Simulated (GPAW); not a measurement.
An input for GPAW 26.7.0 (KF (Pm-3m)):

```python
import json
import numpy as np
from gpaw.mpi import world
from gpaw.response.g0w0 import G0W0

gw = G0W0('full.gpw',
    filename='gw',
    kpts=[0, 7],
    bands=(6, 10),
    ecut=75,
    nbands=51,
    integrate_gamma='WS',
    ppa=True,
    xc='rALDA',
    fxc_mode='GWG')
gw.calculate()
res = {mode: {k: v for k, v in r.items() if k != 'sigma_eskwn'}
       for mode, r in gw.all_results.items()}

if world.rank == 0:
    with open('result.json', 'w') as f:
        json.dump(res, f, default=lambda x: x.tolist())
```

```sh
mpirun -n 4 gpaw python run.py
```

The stored states that it reads are on a 4×4×4 mesh. The structure is cubic, space group Pm-3m (No. 221). Conventional cell: a = 3.259 Å, b = 3.259 Å, c = 3.259 Å, α = 90.00°, β = 90.00°, γ = 90.00°. K has 8 F at 2.82 Å nearest. F has 8 K at 2.82 Å nearest. Farther neighbours and most contacts between anions are not listed.

Question: Estimate wall time and host memory on 4 MPI ranks of Arm Neoverse V1, shared host.

It took 18 s; on shared hardware allow 8.9 s to 36 s. Peak host memory was 1.2 GiB.

The screening grows as filled bands × empty bands × pairs of k points, times the square of the screening basis for the matrix.

[Paths, hosts, dates, memory and timing lines, banners, echoed tables and standing remarks are left out of the program output.]

[Logs are printed without paths, hosts, clocks, repeated set-up lines and the standing remarks that a program may print on its own settings, such as how far it seeks lower states.]

[Runs of the session that timed out or met a known fault of the program may be left out.]

[Hosts, paths, dates, database ids (printed as entryN), source tags and the programs' standing remarks are cut or masked in the printed files.]
